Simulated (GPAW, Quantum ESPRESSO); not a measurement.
**Near-edge structure at the Cl K edge of ZrCl (P-3m1)**

Aim: the Cl K edge of ZrCl (P-3m1) by two routes, a Lanczos recursion (XSpectra) and a sum over empty bands (GPAW), to see which features are robust.

Calculated with Quantum ESPRESSO 7.5; core-hole supercells, plane-wave PAW LDA (first program; GPAW 26.7.0 follows as the second).

## 1. Starting point

It takes space group P-3m1 (No. 164, trigonal). The conventional cell has a = 3.347 Å, b = 3.347 Å, c = 9.568 Å, α = 90.00°, β = 90.00°, γ = 120.00°. Nearest to Zr lie 3 Cl at 2.64 Å. Cl has 3 Zr at 2.64 Å nearest. Farther neighbours and most contacts between anions are not listed.

## 2. Ground state of the crystal (Quantum ESPRESSO)

The ground state comes first: it tells whether the system has a gap, which decides how the excited electron is treated.

scf.in

```
&control
   calculation='scf', prefix='x', pseudo_dir='../pp', outdir='tmp', tprnfor=.true.
/
&system
   ibrav=0, nat=4, ntyp=3, nbnd=23
   ecutwfc=51, ecutrho=300
   occupations='smearing', smearing='mv', degauss=0.015
/
&electrons
   conv_thr=4.0e-08, electron_maxstep=120
   mixing_beta=0.5
/
ATOMIC_SPECIES
Zr 1.0 Zr.lda-spn-kjpaw.UPF
Cl3 1.0 Cl.lda-nl-kjpaw.UPF
Cl 1.0 Cl.lda-nl-kjpaw.UPF
CELL_PARAMETERS angstrom
  3.34721105 0.00000000 0.00000000
  -1.67360552 2.89876980 0.00000000
  0.00000000 0.00000000 9.56814730
ATOMIC_POSITIONS crystal
Zr   0.33333333 0.66666667 0.36887481
Zr   0.66666667 0.33333333 0.63112519
Cl3  0.33333333 0.66666667 0.81905170
Cl   0.66666667 0.33333333 0.18094830
K_POINTS automatic
9 9 3 0 0 0
```

Zr.lda-spn-kjpaw.ld1.in

```
&input
   title='Zr', zed=40., rel=1, iswitch=3, dft='PZ',
   config='[Kr] 5s2 5p0 4d2'
/
&inputp
   file_pseudopw='Zr.lda-spn-kjpaw.UPF', author='',
   lpaw=.true.,
   pseudotype=3,
   lloc=-1,
   rcloc=1.5,
   which_augfun='PSQ',
   rmatch_augfun_nc=.true.,
   nlcc=.true.,
   new_core_ps=.true.,
   rcore=1.2,
   tm=.true.,
   lgipaw_reconstruction=.true., use_paw_as_gipaw=.true.
/
6
4S  1  0  2.00  0.00  1.20  1.30  0.0
5S  2  0  2.00  0.00  1.20  1.30  0.0
4P  2  1  6.00  0.00  1.20  1.50  0.0
5P  3  1  0.00  0.00  1.20  1.50  0.0
4D  3  2  2.00  0.00  1.20  1.60  0.0
4D  3  2  0.00  0.50  1.20  1.60  0.0
```

Cl.lda-nl-kjpaw.ld1.in

```
&input
   title='Cl', zed=17., rel=1, iswitch=3, dft='PZ',
   config='[Ne] 3s2 3p5 3d-1'
/
&inputp
   file_pseudopw='Cl.lda-nl-kjpaw.UPF', author='',
   lpaw=.true.,
   pseudotype=3,
   lloc=2,
   which_augfun='PSQ',
   rmatch_augfun_nc=.true.,
   nlcc=.true.,
   new_core_ps=.true.,
   rcore=1.3,
   tm=.true.,
   lgipaw_reconstruction=.true., use_paw_as_gipaw=.true.
/
5
3S  1  0  2.00  0.00  1.20  1.30  0.0
3S  1  0  0.00  6.20  1.20  1.30  0.0
3P  2  1  5.00  0.00  1.30  1.60  0.0
3P  2  1  0.00  3.20  1.30  1.60  0.0
3D  3  2  0.00  1.50  1.10  1.10  0.0
```

Started as:

```sh
OMP_NUM_THREADS=1 mpirun --oversubscribe --bind-to none -np 4 pw.x -nk 4 -in scf.in > scf.out
```

The program printed:

```text
     [... banner and references ...]
using ibrav=0 with symmetry is DISCOURAGED, use correct ibrav instead

     G-vector sticks info
     --------------------

     Using Slab Decomposition

     bravais-lattice index     =            0
     lattice parameter (alat)  =       6.3253  a.u.
     unit-cell volume          =     626.5003 (a.u.)^3
     number of atoms/cell      =            4
     number of atomic types    =            3
     number of electrons       =        38.00
     number of Kohn-Sham states=           23
     kinetic-energy cutoff     =      51.0000  Ry
     charge density cutoff     =     300.0000  Ry
     scf convergence threshold =      4.0E-08
     mixing beta               =       0.5000
     number of iterations used =            8  plain     mixing
     Exchange-correlation= SLA  PZ   NOGX NOGC
                           (   1   1   0   0   0   0   0)

     celldm(1)=   6.325312  celldm(2)=   0.000000  celldm(3)=   0.000000
     celldm(4)=   0.000000  celldm(5)=   0.000000  celldm(6)=   0.000000

     crystal axes: (cart. coord. in units of alat)
               a(1) = (   1.000000   0.000000   0.000000 )
               a(2) = (  -0.500000   0.866025   0.000000 )
               a(3) = (   0.000000   0.000000   2.858543 )

     reciprocal axes: (cart. coord. in units 2 pi/alat)
               b(1) = (  1.000000  0.577350 -0.000000 )
               b(2) = (  0.000000  1.154701  0.000000 )
               b(3) = (  0.000000 -0.000000  0.349829 )

     PseudoPot. #1 for Zr:     Pseudo is Projector augmented-wave + core cor, Zval = 12.0

     PseudoPot. #2 for Cl:     Pseudo is Projector augmented-wave + core cor, Zval =  7.0

     PseudoPot. #3 for Cl:     Pseudo is Projector augmented-wave + core cor, Zval =  7.0

     atomic species   valence    mass     pseudopotential
     Zr               12.00     1.00000     Zr( 1.00)
     Cl3               7.00     1.00000     Cl( 1.00)
     Cl                7.00     1.00000     Cl( 1.00)

      6 Sym. Ops. (no inversion) found

   Cartesian axes

     site n.     atom                  positions (alat units)
         1        Zr     tau(   1) = (  -0.0000000   0.5773503   1.0544446  )
         2        Zr     tau(   2) = (   0.5000000   0.2886751   1.8040986  )
         3        Cl3    tau(   3) = (  -0.0000000   0.5773503   2.3412946  )
         4        Cl     tau(   4) = (   0.5000000   0.2886751   0.5172485  )

     number of k points=    31  Marzari-Vanderbilt smearing, width (Ry)=  0.0150
                       cart. coord. in units 2pi/alat
        k(    1) = (   0.0000000   0.0000000   0.0000000), wk =   0.0082305
        k(    2) = (   0.0000000   0.0000000   0.1166095), wk =   0.0164609
        k(    3) = (   0.0000000   0.1283001   0.0000000), wk =   0.0493827
        k(    4) = (   0.0000000   0.1283001   0.1166095), wk =   0.0493827
        k(    5) = (   0.0000000   0.2566001   0.0000000), wk =   0.0493827
[...]
k(   29) = (  -0.1111111  -0.3207501   0.1166095), wk =   0.0987654
        k(   30) = (  -0.1111111  -0.4490502   0.1166095), wk =   0.0987654
        k(   31) = (  -0.2222222  -0.5132002   0.1166095), wk =   0.0987654

     Dense  grid:    54933 G-vectors     FFT dimensions: (  36,  36, 100)

     Smooth grid:    30773 G-vectors     FFT dimensions: (  30,  30,  90)

     Initial potential from superposition of free atoms

     starting charge      37.9964, renormalised to      38.0000
     Starting wfcs are   34 randomized atomic wfcs
     Checking if some PAW data can be deallocated...

     per-process dynamical memory:    55.3 Mb

     Self-consistent Calculation

     iteration #  1     ecut=    51.00 Ry     beta= 0.50
     Davidson diagonalization with overlap
     ethr =  1.00E-02,  avg # of iterations =  2.0

     Threshold (ethr) on eigenvalues was too large:
     Diagonalizing with lowered threshold

[...]
total energy              =    -752.21104020 Ry
[...]
total energy              =    -752.21106034 Ry
[...]
total energy              =    -752.21112807 Ry
[...]
iteration #  9     ecut=    51.00 Ry     beta= 0.50
     Davidson diagonalization with overlap
     ethr =  7.17E-08,  avg # of iterations =  2.4

     total energy              =    -752.21113192 Ry
     estimated scf accuracy    <       0.00000067 Ry

     iteration # 10     ecut=    51.00 Ry     beta= 0.50
     Davidson diagonalization with overlap
     ethr =  1.75E-09,  avg # of iterations =  4.7

     total energy              =    -752.21113229 Ry
     estimated scf accuracy    <       0.00000028 Ry

     iteration # 11     ecut=    51.00 Ry     beta= 0.50
     Davidson diagonalization with overlap
     ethr =  7.50E-10,  avg # of iterations =  2.0

     End of self-consistent calculation

          k = 0.0000 0.0000 0.0000 (  3827 PWs)   bands (ev):

   -39.6090 -39.5317 -17.9823 -17.5165 -17.4231 -17.4231 -17.3422 -17.3422
    -7.6426  -7.5147   2.8381   3.6951   5.7049   5.7049   5.7246   5.7246
     6.8642   8.0529  10.0132  10.1574  10.1574  10.4403  10.4403

          k = 0.0000 0.0000 0.1166 (  3845 PWs)   bands (ev):

   -39.6090 -39.5318 -17.9823 -17.5166 -17.4232 -17.4232 -17.3422 -17.3422
    -7.6202  -7.5380   3.0016   3.4647   5.6839   5.6839   5.7464   5.7464
     7.1274   7.8392  10.0428  10.1607  10.1607  10.4292  10.4292

          k = 0.0000 0.1283 0.0000 (  3837 PWs)   bands (ev):

   -39.6003 -39.5272 -17.9595 -17.5700 -17.4413 -17.4333 -17.4045 -17.3527
[...]
7.1007   8.1602   9.7641   9.8260  10.2499  10.5191  10.7006

          k = 0.0000 0.1283 0.1166 (  3863 PWs)   bands (ev):

[...]
7.2672   7.9797   9.7543   9.8380  10.2523  10.6100  10.6877

          k = 0.0000 0.2566 0.0000 (  3859 PWs)   bands (ev):

[...]
7.3537   8.3356   9.2003   9.3768  10.5770  10.9233  11.3892

[...]
k = 0.2222 0.5132 0.1166 (  3869 PWs)   bands (ev):

[...]
k = 0.3333 0.5774 0.0000 (  3861 PWs)   bands (ev):

[...]
k = 0.3333 0.5774 0.1166 (  3864 PWs)   bands (ev):

[...]
k = 0.0000-0.1283 0.1166 (  3863 PWs)   bands (ev):

[...]
k = 0.0000-0.2566 0.1166 (  3836 PWs)   bands (ev):

[...]
k = 0.0000-0.3849 0.1166 (  3850 PWs)   bands (ev):

[...]
k = 0.0000-0.5132 0.1166 (  3859 PWs)   bands (ev):

[...]
k =-0.1111-0.3208 0.1166 (  3841 PWs)   bands (ev):

[...]
7.5331   8.4155   8.9442   9.3459  10.5351  11.5114  11.6643

          k =-0.1111-0.4491 0.1166 (  3852 PWs)   bands (ev):

[...]
-7.0287  -6.9862   3.0104   3.0969   4.0133   4.2409   4.8469   4.8684
     7.8572   8.1147   8.5571   9.8963  10.7801  12.0104  12.3530

          k =-0.2222-0.5132 0.1166 (  3869 PWs)   bands (ev):

   -39.5183 -39.5007 -17.9228 -17.8886 -17.7274 -17.6107 -17.5503 -17.4887
    -6.9180  -6.8942   3.0750   3.1291   4.0341   4.1787   4.2920   4.3181
     8.0705   8.4913   8.5987  10.1085  10.5121  12.3148  12.4383

     the Fermi energy is     9.3846 ev

!    total energy              =    -752.21113232 Ry
     total all-electron energy =    -16220.742417 Ry
     estimated scf accuracy    <       0.00000001 Ry
     smearing contrib. (-TS)   =      -0.00123444 Ry
     internal energy E=F+TS    =    -752.20989787 Ry

     The total energy is F=E-TS. E is the sum of the following terms:
     one-electron contribution =    -104.04688025 Ry
     hartree contribution      =      68.51795164 Ry
     xc contribution           =     -49.39268646 Ry
     ewald contribution        =    -169.36690648 Ry
     one-center paw contrib.   =    -497.92137633 Ry

     convergence has been achieved in  11 iterations

     Forces acting on atoms (cartesian axes, Ry/au):

     atom    1 type  1   force =     0.00000000    0.00000000   -0.00693924
     atom    2 type  1   force =     0.00000000    0.00000000    0.00691711
     atom    3 type  2   force =     0.00000000    0.00000000   -0.01735995
     atom    4 type  3   force =     0.00000000    0.00000000    0.01738209

     Total force =     0.026448     Total SCF correction =     0.000453

     XML data file, charge density, pseudopotentials, collected wavefunctions

=------------------------------------------------------------------------------=
   JOB DONE.
=------------------------------------------------------------------------------=
```

Run time: 15 s. Hardware: 4 MPI ranks of Arm Neoverse V2, shared host; peak memory 0.14 GiB; 60 s of CPU time.

Absorbing atoms carry a label of their own (element plus a letter or digit), as the spectrum program needs them as separate species.

The mesh shows no gap, so the system is treated as a metal and the core electron is put at the Fermi level (neutral cell).

## 3. Spectrum without a core hole, Cl atom 3 (Quantum ESPRESSO)

This cheap baseline ignores the attraction of the hole: it shows the absorber's empty states as they are in the ground state.

The absorber has 3 Zr at 2.64 Å (pyramidal, site symmetry 3m).

xspectra.in

```
&input_xspectra
   calculation='xanes_dipole', edge='K'
   prefix='x', outdir='tmp', xiabs=2, xe0=9.3846
   xonly_plot=.false., x_save_file='xanes.sav'
   xniter=3000, xcheck_conv=20, xerror=0.005
   xcoordcrys=.false., xepsilon(1)=1, xepsilon(2)=0, xepsilon(3)=0
/
&plot
   xnepoint=413, xemin=-10, xemax=45, terminator=.true., cut_occ_states=.true.
   xgamma=0.4
/
&pseudos
   filecore='../Cl.wfc'
/
&cut_occ
   cut_desmooth=0.1, cut_stepl=0.05, cut_stepu=0.05, cut_ierror=1e-5
/
10 10 3 0 0 0
```

Started as:

```sh
OMP_NUM_THREADS=1 mpirun --oversubscribe --bind-to none -np 4 xspectra.x -nk 4 -in xspectra.in > xspectra.out
```

The program printed:

```text
     [... banner and references ...]
Reading input_file

     calculation: xanes_dipole

     xepsilon  [cartesian coordinates]:   1.000000   0.000000   0.000000

     xonly_plot: FALSE
        => complete calculation: Lanczos + spectrum plot

     filecore (core-wavefunction file): ../Cl.wfc

     main plot parameters:
        cut_occ_states: TRUE
        gamma_mode:  constant
        -> using xgamma [eV]:  0.40
        xemin [eV]: -10.00
        xemax [eV]:  45.00
        xnepoint:  413
        xe0 [eV]:   9.384600 (energy zero read in input file)

[...]
Results of STEP 1 successfully written in x_save_file
     x_save_file name:
     ->  xanes.sav
     x_save_file version:  2

     ... End STEP 1 ...

     ... Begin STEP 2 ...

     The spectrum is calculated using the following parameters:
        xe0 [eV]:    9.3846
        the occupied states are elimintate from the spectrum
        xemin [eV]: -10.00
        xemax [eV]:  45.00
        xnepoint:  413
        constant broadening parameter [eV]:    0.400
        Core level energy [eV]:  -2822.
         (from electron binding energy of neutral atoms in X-ray data booklet)

     Cross-section successfully written in xanes.dat

     ... End STEP 2 ...

                                END JOB XSpectra
```

Wall time 2.4 min (4 MPI ranks); peak memory 0.1 GiB; 9.6 min of CPU time.

The Cl K spectrum, Cl atom 3, no core hole (energy from the energy zero of the input (xe0, at the border of filled and empty states); intensity scaled to a mean of 1 over the first 20 eV; the points at xe0, where the cut of filled states can leave a spike, are interpolated; polarised curves are means over the symmetry-equivalent atoms):

| E (eV) | isotropic | ε ⊥ c | ε ∥ c |
| --- | --- | --- | --- |
| -2.0 | 0.05 | 0.05 | 0.05 |
| -1.5 | 0.06 | 0.07 | 0.06 |
| -1.0 | 0.08 | 0.09 | 0.07 |
| -0.5 | 0.12 | 0.14 | 0.10 |
| 0.0 | 0.24 | 0.27 | 0.18 |
| 0.5 | 0.40 | 0.47 | 0.26 |
| 1.0 | 0.70 | 0.86 | 0.39 |
| 1.5 | 0.78 | 0.94 | 0.45 |
| 2.0 | 0.71 | 0.73 | 0.66 |
| 2.5 | 1.00 | 0.91 | 1.19 |
| 3.0 | 1.39 | 1.24 | 1.69 |
| 3.5 | 1.54 | 1.44 | 1.75 |
| 4.0 | 1.31 | 1.19 | 1.55 |
| 4.5 | 0.77 | 0.70 | 0.92 |
| 5.0 | 0.66 | 0.60 | 0.77 |
| 5.5 | 0.79 | 0.72 | 0.94 |
| 6.0 | 1.00 | 0.86 | 1.28 |
| 6.5 | 1.23 | 0.86 | 1.97 |
| 7.0 | 1.24 | 0.79 | 2.15 |
| 7.5 | 0.99 | 0.81 | 1.34 |
| 8.0 | 1.10 | 1.06 | 1.18 |
| 8.5 | 1.52 | 1.53 | 1.49 |
| 9.0 | 1.49 | 1.62 | 1.23 |
| 9.5 | 1.29 | 1.48 | 0.90 |
| 10.0 | 1.45 | 1.77 | 0.82 |
| 10.5 | 1.33 | 1.62 | 0.76 |
| 11.0 | 1.13 | 1.37 | 0.63 |
| 11.5 | 0.98 | 1.18 | 0.59 |
| 12.0 | 0.96 | 1.11 | 0.66 |
| 12.5 | 0.87 | 0.95 | 0.71 |
| 13.0 | 0.88 | 0.92 | 0.79 |
| 13.5 | 0.86 | 0.89 | 0.80 |
| 14.0 | 0.80 | 0.82 | 0.76 |
| 14.5 | 0.76 | 0.70 | 0.88 |
| 15.0 | 0.72 | 0.60 | 0.95 |
| 15.5 | 0.74 | 0.62 | 0.98 |
| 16.0 | 0.82 | 0.75 | 0.95 |
| 16.5 | 0.92 | 0.89 | 0.99 |
| 17.0 | 0.96 | 0.87 | 1.13 |
| 17.5 | 0.90 | 0.77 | 1.14 |
| 18.0 | 1.01 | 0.91 | 1.22 |
| 18.5 | 1.08 | 1.02 | 1.22 |
| 19.0 | 1.09 | 0.98 | 1.31 |
| 19.5 | 1.21 | 1.20 | 1.24 |
| 20.0 | 1.18 | 1.27 | 0.99 |
| 20.5 | 1.15 | 1.27 | 0.91 |
| 21.0 | 1.18 | 1.28 | 0.99 |
| 21.5 | 1.08 | 1.15 | 0.94 |
| 22.0 | 0.96 | 1.04 | 0.82 |
| 22.5 | 1.00 | 1.07 | 0.87 |
| 23.0 | 1.00 | 1.06 | 0.88 |
| 23.5 | 1.08 | 1.08 | 1.08 |
| 24.0 | 1.07 | 1.01 | 1.19 |
| 24.5 | 0.99 | 0.93 | 1.11 |
| 25.0 | 0.96 | 0.92 | 1.05 |
| 25.5 | 1.14 | 1.15 | 1.10 |
| 26.0 | 1.23 | 1.29 | 1.13 |
| 26.5 | 1.22 | 1.27 | 1.12 |
| 27.0 | 1.05 | 1.03 | 1.08 |
| 27.5 | 1.03 | 0.95 | 1.19 |
| 28.0 | 1.07 | 0.98 | 1.24 |
| 28.5 | 1.13 | 1.10 | 1.19 |
| 29.0 | 1.12 | 1.07 | 1.22 |
| 29.5 | 1.00 | 0.91 | 1.18 |
| 30.0 | 1.04 | 0.94 | 1.24 |
| 30.5 | 1.13 | 1.00 | 1.39 |
| 31.0 | 1.09 | 0.95 | 1.37 |
| 31.5 | 0.96 | 0.88 | 1.13 |
| 32.0 | 0.92 | 0.85 | 1.04 |

Main maxima below 24 eV (height): 1.3 eV (0.80), 3.6 eV (1.55), 6.8 eV (1.34), 8.7 eV (1.60), 10.2 eV (1.48), 19.6 eV (1.23) and 20.8 eV (1.20). A K edge sees empty p states; the first features are Cl p mixed into the empty d states of the Zr neighbours, and the broad ones above probably into the cations' higher empty bands.

## 4. Another broadening

The final state's lifetime shortens with energy, so measured features broaden above the edge; the saved Lanczos coefficients are redrawn with a width that grows.

xspectra_plot.in

```
&input_xspectra
   calculation='xanes_dipole', edge='K'
   prefix='x', outdir='tmp', xiabs=2, xe0=9.3846
   xonly_plot=.true., x_save_file='xanes.sav'
   xniter=3000, xcheck_conv=20, xerror=0.005
   xcoordcrys=.false., xepsilon(1)=1, xepsilon(2)=0, xepsilon(3)=0
/
&plot
   xnepoint=413, xemin=-10, xemax=45, terminator=.true., cut_occ_states=.true.
   gamma_mode='variable', gamma_energy(1)=4, gamma_energy(2)=25, gamma_value(1)=0.32, gamma_value(2)=2.5
/
&pseudos
   filecore='../Cl.wfc'
/
&cut_occ
   cut_desmooth=0.1, cut_stepl=0.05, cut_stepu=0.05, cut_ierror=1e-5
/
10 10 3 0 0 0
```

Started as:

```sh
OMP_NUM_THREADS=1 xspectra.x -in xspectra_plot.in > xspectra_plot.out
```

The program printed:

```text
     [... banner and references ...]
Reading input_file
     -------------------------------------------------------------------------

     calculation: xanes_dipole

     xonly_plot: TRUE
        => only the spectrum plot

     main plot parameters:
        cut_occ_states: TRUE
        gamma_mode:  variable
        -> first, constant up to point ( 4.00, 0.32) [eV]
        -> then, linear up to point (25.00, 2.50) [eV]
        -> finally, constant up to xemax
        xemin [eV]: -10.00
        xemax [eV]:  45.00
        xnepoint:  413
[...]
xemin [eV]: -10.00
        xemax [eV]:  45.00
        xnepoint:  413
        energy-dependent broadening parameter:
         -> first, constant up to point ( 4.00, 0.32) [eV]
         -> then, linear up to point (25.00, 2.50) [eV]
         -> finally, constant up to xemax
        Core level energy [eV]:  -2822.
         (from electron binding energy of neutral atoms in X-ray data booklet)

     Cross-section successfully written in xanes.dat

     -------------------------------------------------------------------------
                                END JOB XSpectra
     -------------------------------------------------------------------------
[key lines of the parts left out:]
Fermi level [eV]:   9.7229
```

Wall time 7.7 s (1 MPI rank); peak memory 0.05 GiB.

With a Lorentzian half width 0.32 eV up to 4 eV, rising linearly to 2.5 eV at 25 eV, the maxima are 1.2 eV (0.85), 3.6 eV (1.67), 6.7 eV (1.22), 8.8 eV (1.36) and 20.2 eV (1.05).

## 5. Supercell without a hole, the energy reference (Quantum ESPRESSO)

The photon energy needs a difference of total energies, so the cell and mesh of the coming hole run are first run without a hole.

scf.in

```
&control
   calculation='scf', prefix='x', pseudo_dir='../pp', outdir='tmp', tprnfor=.true.
/
&system
   ibrav=0, nat=12, ntyp=2, nbnd=70
   ecutwfc=51, ecutrho=300
   occupations='smearing', smearing='mv', degauss=0.015
/
&electrons
   conv_thr=1.2e-07, electron_maxstep=120
   mixing_beta=0.5
/
ATOMIC_SPECIES
Zr 1.0 Zr.lda-spn-kjpaw.UPF
Cl 1.0 Cl.lda-nl-kjpaw.UPF
CELL_PARAMETERS angstrom
  5.02081657 2.89876980 0.00000000
  0.00000000 -5.79753960 0.00000000
  0.00000000 0.00000000 -9.56814730
ATOMIC_POSITIONS crystal
Zr   0.00000000 0.66666667 0.63112519
Zr   0.33333333 0.33333333 0.63112519
Zr   0.66666667 0.00000000 0.63112519
Zr   0.33333333 0.00000000 0.36887481
Zr   0.66666667 0.66666667 0.36887481
Zr   0.00000000 0.33333333 0.36887481
Cl   0.00000000 0.66666667 0.18094830
Cl   0.33333333 0.33333333 0.18094830
Cl   0.66666667 0.00000000 0.18094830
Cl   0.33333333 0.00000000 0.81905170
Cl   0.66666667 0.66666667 0.81905170
Cl   0.00000000 0.33333333 0.81905170
K_POINTS automatic
5 5 3 0 0 0
```

Started as:

```sh
OMP_NUM_THREADS=1 mpirun --oversubscribe --bind-to none -np 4 pw.x -nk 4 -in scf.in > scf.out
```

The program printed:

```text
     [... banner and references ...]
[banner, memory and clock lines left out]
Found identity + (  0.3333 -0.3333  0.0000) symmetry
     This is a supercell, fractional translations are disabled
     using ibrav=0 with symmetry is DISCOURAGED, use correct ibrav instead

     G-vector sticks info

     bravais-lattice index     =            0
     lattice parameter (alat)  =      10.9558  a.u.
     unit-cell volume          =    1879.5009 (a.u.)^3
[...]
atom    1 type  1   force =     0.00000000    0.00000216   -0.00687234
     atom    2 type  1   force =     0.00000187   -0.00000108   -0.00687234
     atom    3 type  1   force =    -0.00000187   -0.00000108   -0.00687234
[...]
atom   11 type  2   force =    -0.00000062    0.00000036    0.01765596
     atom   12 type  2   force =    -0.00000000   -0.00000071    0.01765596

     Total force =     0.046409     Total SCF correction =     0.000367

     XML data file, charge density, pseudopotentials, collected wavefunctions
[key lines of the parts left out:]
!    total energy              =   -2256.63301245 Ry
the Fermi energy is     9.4096 ev
convergence has been achieved in  10 iterations
```

It took 66 s on 4 MPI ranks; peak memory 0.35 GiB; 4.4 min of CPU time.

Reference energy: -662083.325 eV with the cores included.

[end of part 1 of 5]

[Banner, clock and machine lines of the logs are left out without a mark of their own.]

[Logs are printed without paths, hosts, clocks, repeated set-up lines and the standing remarks that a program may print on its own settings, such as how far it seeks lower states.]

[Hosts, paths, dates, database ids (printed as entryN), source tags and the programs' standing remarks are cut or masked in the printed files.]

[Lists of maxima count a maximum above −3 eV only where it reaches 4 % of the highest in the window and stands out from its surroundings by 2 % of it (1.5 % where it reaches 55 %); shoulders and weaker maxima are passed over, and of the rest the first, up to two pre-edge ones and the few strongest are named.]
